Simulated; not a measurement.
# TiS2 sheet: optical absorption

Aim: how much light one layer of TiS2 absorbs, and at which energies.

Calculated with an electronic-structure code; DFT, PBE, plane-wave PAW, default files, scalar-relativistic, independent-particle optical response without local fields.

Report form: the programs' logs are mostly left out.

## (1) Starting point

The cell holds 3 atoms: 1 Ti and 2 S. Its edges and angles: a = 3.426 Å, b = 3.426 Å, c = 29.406 Å, α = 90.0°, β = 90.0°, γ = 120.0°. It derives from TiS2. One layer cut from layered TiS2. Vacuum lies along c. The height across the vacuum is the one that the program set for its solve, not the one typed.

## (2) Relaxation

The structure was built or cut out here, so it is relaxed before any spectrum is computed.

This step: DFT, PBE, plane-wave PAW, default files, scalar-relativistic, relaxation.

Input file input.yaml:

```yaml
crystal:
  lattice:
    - [3.42574169, 0.0, 0.0]
    - [-1.71287085, 2.96677933, 0.0]
    - [0.0, 0.0, 18.80316428]
  atoms:
    - { symbol: Ti, position: [0.0, 0.0, 0.50009234] }
    - { symbol: S, position: [0.66666667, 0.33333333, 0.5745397] }
    - { symbol: S, position: [0.33333333, 0.66666667, 0.4254603] }
  periodic: [true, true, false]
kpoints:
  mp_grid: { grid: [9, 9, 1] }
scf:
  occupations: { method: fermi_dirac, width: 0.05 }
hamiltonian:
  xc: pbe
  pseudopotentials: { kind: paw }
output:
  forces: true
  stress: true
relax:
  f_tol: 0.02
  max_steps: 50
  cell: {}
```

On the command line:

```sh
$ dft run input.yaml --threads 4 --pin off --max-ram 8192MiB --backend cpu --events-out ev --progress --plain --runs-dir out
```

Elapsed: 6.3 s, on 4 threads of Arm Neoverse V2, shared host; peak memory 0.49 GiB; 21 s of CPU time.

With the open boundary the program solves in a cell lengthened to 29.4 Å along the normal; volumes below are of that cell.

Step by step:

```tsv
step	energy less that of the first step (eV)	largest force component (eV/Å)	volume (Å³)
1	0.0000	0.1747	298.87
2	-0.0028	0.0646	296.24
3	-0.0031	0.0064	296.62
4*	-0.0031	0.0065	296.62
```

Relaxation steps marked * repeat the geometry before them on a plane-wave basis chosen anew for their cell, so energy and pressure can jump there.

Forces are held to the 6 operations that the run works with; a distortion that breaks them can't arise in this run.

```tsv
cell as run	before	after	change
a (Å)	3.426	3.413	-0.4 %
b (Å)	3.426	3.413	-0.4 %
```

The atoms that moved most (Å, along periodic axes as changes of fractional coordinates times the final cell, across vacuum about the mean position):

```tsv
atom	dx	dy	dz	length
S2	0.000	0.000	0.020	0.020
S3	0.000	0.000	-0.019	0.019
```

The relaxed structure:

```cif
data_structure
_symmetry_space_group_name_H-M 'P 1'
_symmetry_Int_Tables_number 1
_cell_length_a 3.4128
_cell_length_b 3.4128
_cell_length_c 29.4063
_cell_angle_alpha 90.000
_cell_angle_beta 90.000
_cell_angle_gamma 120.000
_cell_volume 296.62
loop_
_atom_site_label
_atom_site_type_symbol
_atom_site_fract_x
_atom_site_fract_y
_atom_site_fract_z
_atom_site_occupancy
Ti1 Ti 0.00000 0.00000 0.31974 1
S2 S 0.66667 0.33333 0.36806 1
S3 S 0.33333 0.66667 0.27139 1
```

The relaxation ends with a largest force component of 0.0065 eV/Å.

## (3) Ground state and bands

First the ground state: is it a metal or has it a gap?

This step: DFT, PBE, plane-wave PAW, default files, scalar-relativistic, ground state.

The cell differs from the one that the last finished run ended in (c 29.406 → 17.840 Å).

Input file input.yaml:

```yaml
crystal:
  lattice:
    - [3.4128299469, 2.9e-09, 0.0]
    - [-1.7064149759, 2.9555974314, 0.0]
    - [0.0, 0.0, 17.84]
  atoms:
    - { symbol: Ti, position: [0.0, 0.0, 0.5000224944] }
    - { symbol: S, position: [0.6666666667, 0.3333333333, 0.5796752095] }
    - { symbol: S, position: [0.3333333333, 0.6666666667, 0.4203247905] }
kpoints:
  mp_grid: { grid: [9, 9, 1] }
  band_path:
    path:
      - [0.0, 0.0, 0.0]
      - [0.5, 0.0, 0.0]
      - [0.33333333, 0.33333333, 0.0]
      - [0.0, 0.0, 0.0]
    npoints: 20
scf:
  occupations: { method: fermi_dirac, width: 0.05 }
  n_extra_bands: 7
hamiltonian:
  xc: pbe
  pseudopotentials: { kind: paw }
output:
  forces: true
  stress: true
  populations: true
  write_bands: true
```

Wall time 2.8 s (4 threads); peak memory 0.44 GiB.

Read-outs, printed or worked out from the files:

- free energy: -4307.6915 eV
- Fermi energy: -1.448 eV
- electrons: 24
- symmetry operations: 6
- gap on the path: 0.05815 eV
- least direct gap on the path: 0.4347 eV

The gap, 0.06 eV, is so small that the occupations stay smeared, and the carriers that the smearing makes get a Drude term. The cell is left with forces up to 0.01 eV/Å after its relaxation.

The electronic bands at the labelled points (eV, zero at the Fermi level; v1 is the highest filled band, c1 the lowest empty one):

```tsv
point	v4	v3	v2	v1	c1	c2	c3	c4
Γ	-2.77	-1.42	0.00	0.00	0.44	0.44	1.08	3.60
halfway	-2.89	-2.62	-1.21	-1.05	0.38	1.46	1.70	2.89
M	-2.84	-2.73	-1.93	-1.40	0.06	1.47	1.85	3.58
halfway	-2.94	-2.80	-2.35	-2.02	0.72	1.54	1.72	3.07
K	-4.03	-2.64	-2.40	-2.40	1.12	1.59	1.59	3.20
halfway	-3.22	-2.49	-2.03	-1.08	0.78	1.28	1.80	2.82
Γ	-2.77	-1.42	0.00	0.00	0.44	0.44	1.08	3.60
```

## (4) Spectrum

The spectrum is a sum over vertical transitions between filled and empty bands at the fixed density, so many empty bands are needed.

This step: DFT, PBE, plane-wave PAW, default files, scalar-relativistic, independent-particle optical response without local fields.

input.yaml, the sections that differ from step 3:

```yaml
kpoints:
  mp_grid: { grid: [12, 12, 1] }
scf:
  occupations: { method: fermi_dirac, width: 0.1 }
output:
  optics:
    e_range: [0, 10]
    de: 0.05
    sigma: 0.1
    drude_damping: 0.1
    nscf_kmesh: { grid: [21, 21, 1] }
    bands: { spectra_wanted_up_to: 10 }
# crystal, hamiltonian: as in step 3
```

Wall time 26 s (4 threads); peak memory 1.5 GiB; 1.7 min of CPU time.

Numbers from this step:

* strongest absorbance peak: 1.599 eV
* peak absorbance: 18.34 %
* bands summed: 39
* spectra valid up to: 15.58 eV
* program's estimate of the k-sum error in Im epsilon: 0.06 %
* electrons in the f-sum: 16.72

The absorbance of the free sheet, E ∥ x or y has structure finer than the step of the table below, so its rows give means over 0.25 eV, whole bins alone (the curve runs from 0.3 to 10 eV). Peaks (eV: height): 1.600: 18.3, 3.850: 16.7, 6.700: 6.01, 7.900: 7.89.

The absorbance of the free sheet, E ∥ x or y by photon energy; means over each step:

```tsv
photon energy (eV)	absorbance of the free sheet, E ∥ x or y (%)
0.50	1.29
0.75	2.35
1.00	3.59
1.25	5.15
1.50	13.6
1.75	12.3
2.00	6.04
2.25	3.99
2.50	2.97
2.75	3.43
3.00	6.03
3.25	6.60
3.50	7.41
3.75	12.7
4.00	14.9
4.25	13.6
4.50	12.4
4.75	12.2
5.00	12.1
5.25	9.96
5.50	8.93
5.75	8.21
6.00	5.77
6.25	4.14
6.50	4.65
6.75	4.71
7.00	2.39
7.25	2.05
7.50	2.34
7.75	5.24
8.00	6.90
8.25	4.95
8.50	5.43
8.75	5.54
9.00	9.54
9.25	9.95
9.50	10.1
9.75	11.3
```

The Im polarisability per area, E ∥ x or y has structure finer than the step of the table below, so its rows give means over 0.25 eV, whole bins alone (the curve runs from 0.3 to 10 eV). Peaks (eV: height): 1.600: 22.3, 3.850: 8.26.

The Im polarisability per area, E ∥ x or y by photon energy; means over each step:

photon energy (eV), Im polarisability per area, E ∥ x or y (Å) and a bar:
```
     0.50        4.0 #######
     0.75        5.0 ########
     1.00        5.8 ##########
     1.25        6.8 ############
     1.50       16.6 ##############################
     1.75       13.0 #######################
     2.00        5.1 #########
     2.25        2.9 #####
     2.50        1.9 ###
     2.75        2.0 ###
     3.00        3.4 #####
     3.25        3.4 #####
     3.50        3.6 ######
     3.75        6.2 ###########
     4.00        7.0 ############
     4.25        5.8 ##########
     4.50        5.0 ########
     4.75        4.6 ########
     5.00        4.4 #######
     5.25        3.3 #####
     5.50        2.8 ####
     5.75        2.5 ####
     6.00        1.6 ##
     6.25        1.1 #
     6.50        1.2 #
     6.75        1.2 #
     7.00        0.6 
     7.25        0.5 
     7.50        0.5 
     7.75        1.1 #
     8.00        1.5 ##
     8.25        1.0 #
     8.50        1.1 #
     8.75        1.1 #
     9.00        1.8 ###
     9.25        1.9 ###
     9.50        1.9 ###
     9.75        2.1 ###
```

Re polarisability per area, E ∥ x or y against photon energy:

```tsv
photon energy (eV)	Re polarisability per area, E ∥ x or y (Å)
0.50	6.82
0.75	8.43
1.00	8.81
1.25	9.86
1.50	12.7
1.75	-6.44
2.00	-3.24
2.25	-1.24
2.50	0.432
2.75	2.50
3.00	2.28
3.25	2.85
3.50	2.66
3.75	5.04
4.00	0.181
4.25	-0.435
4.50	-1.09
4.75	-1.24
5.00	-1.42
5.25	-2.11
5.50	-2.04
5.75	-1.94
6.00	-2.04
6.25	-1.26
6.50	-0.955
6.75	-1.37
7.00	-0.746
7.25	-0.313
7.50	0.233
7.75	0.797
8.00	-0.103
8.25	0.128
8.50	0.422
8.75	0.684
9.00	0.900
9.25	0.377
9.50	0.443
9.75	0.501
10.00	0.302
```

## (5) What came out

| Property | Result |
| --- | --- |
| gap on the path | 0.0582 eV |
| least direct gap on the path | 0.435 eV |
| strongest absorbance peak | 1.60 eV |
| peak absorbance | 18.3 % |

**Reading.** At this level (PBE, independent particles) the TiS2 sheet is metallic or nearly so and absorbs 3.9 % of green light at normal incidence. In the base run the highest peak of the absorbance, the carriers’ rise at the lowest energies apart, is 18.3 % of normally incident light, at 1.60 eV (E ∥ x, up to 10 eV). The carriers' damping of 0.1 eV is typed, not computed; it shapes the response at the lowest energies. The run has no spin polarisation; magnetic order or correlation, untested here, could change the spectrum. In the base run the cell is 17.8 Å high, and the in-plane polarisability is (ε − 1) times that height over 4π; a run in another cell uses its own height. The gap is so small that the smearing puts carriers across it; at a true gap they would be absent, and excitons are missing too. The Fermi-Dirac width of 0.1 eV acts as an electron temperature of 1200 K in the carriers' term.

[Logs are printed without paths, hosts, clocks, repeated set-up lines and the standing remarks that a program may print on its own settings, such as how far it seeks lower states.]

[Hosts, paths, dates, database ids (printed as entryN), source tags and the programs' standing remarks are cut or masked in the printed files.]
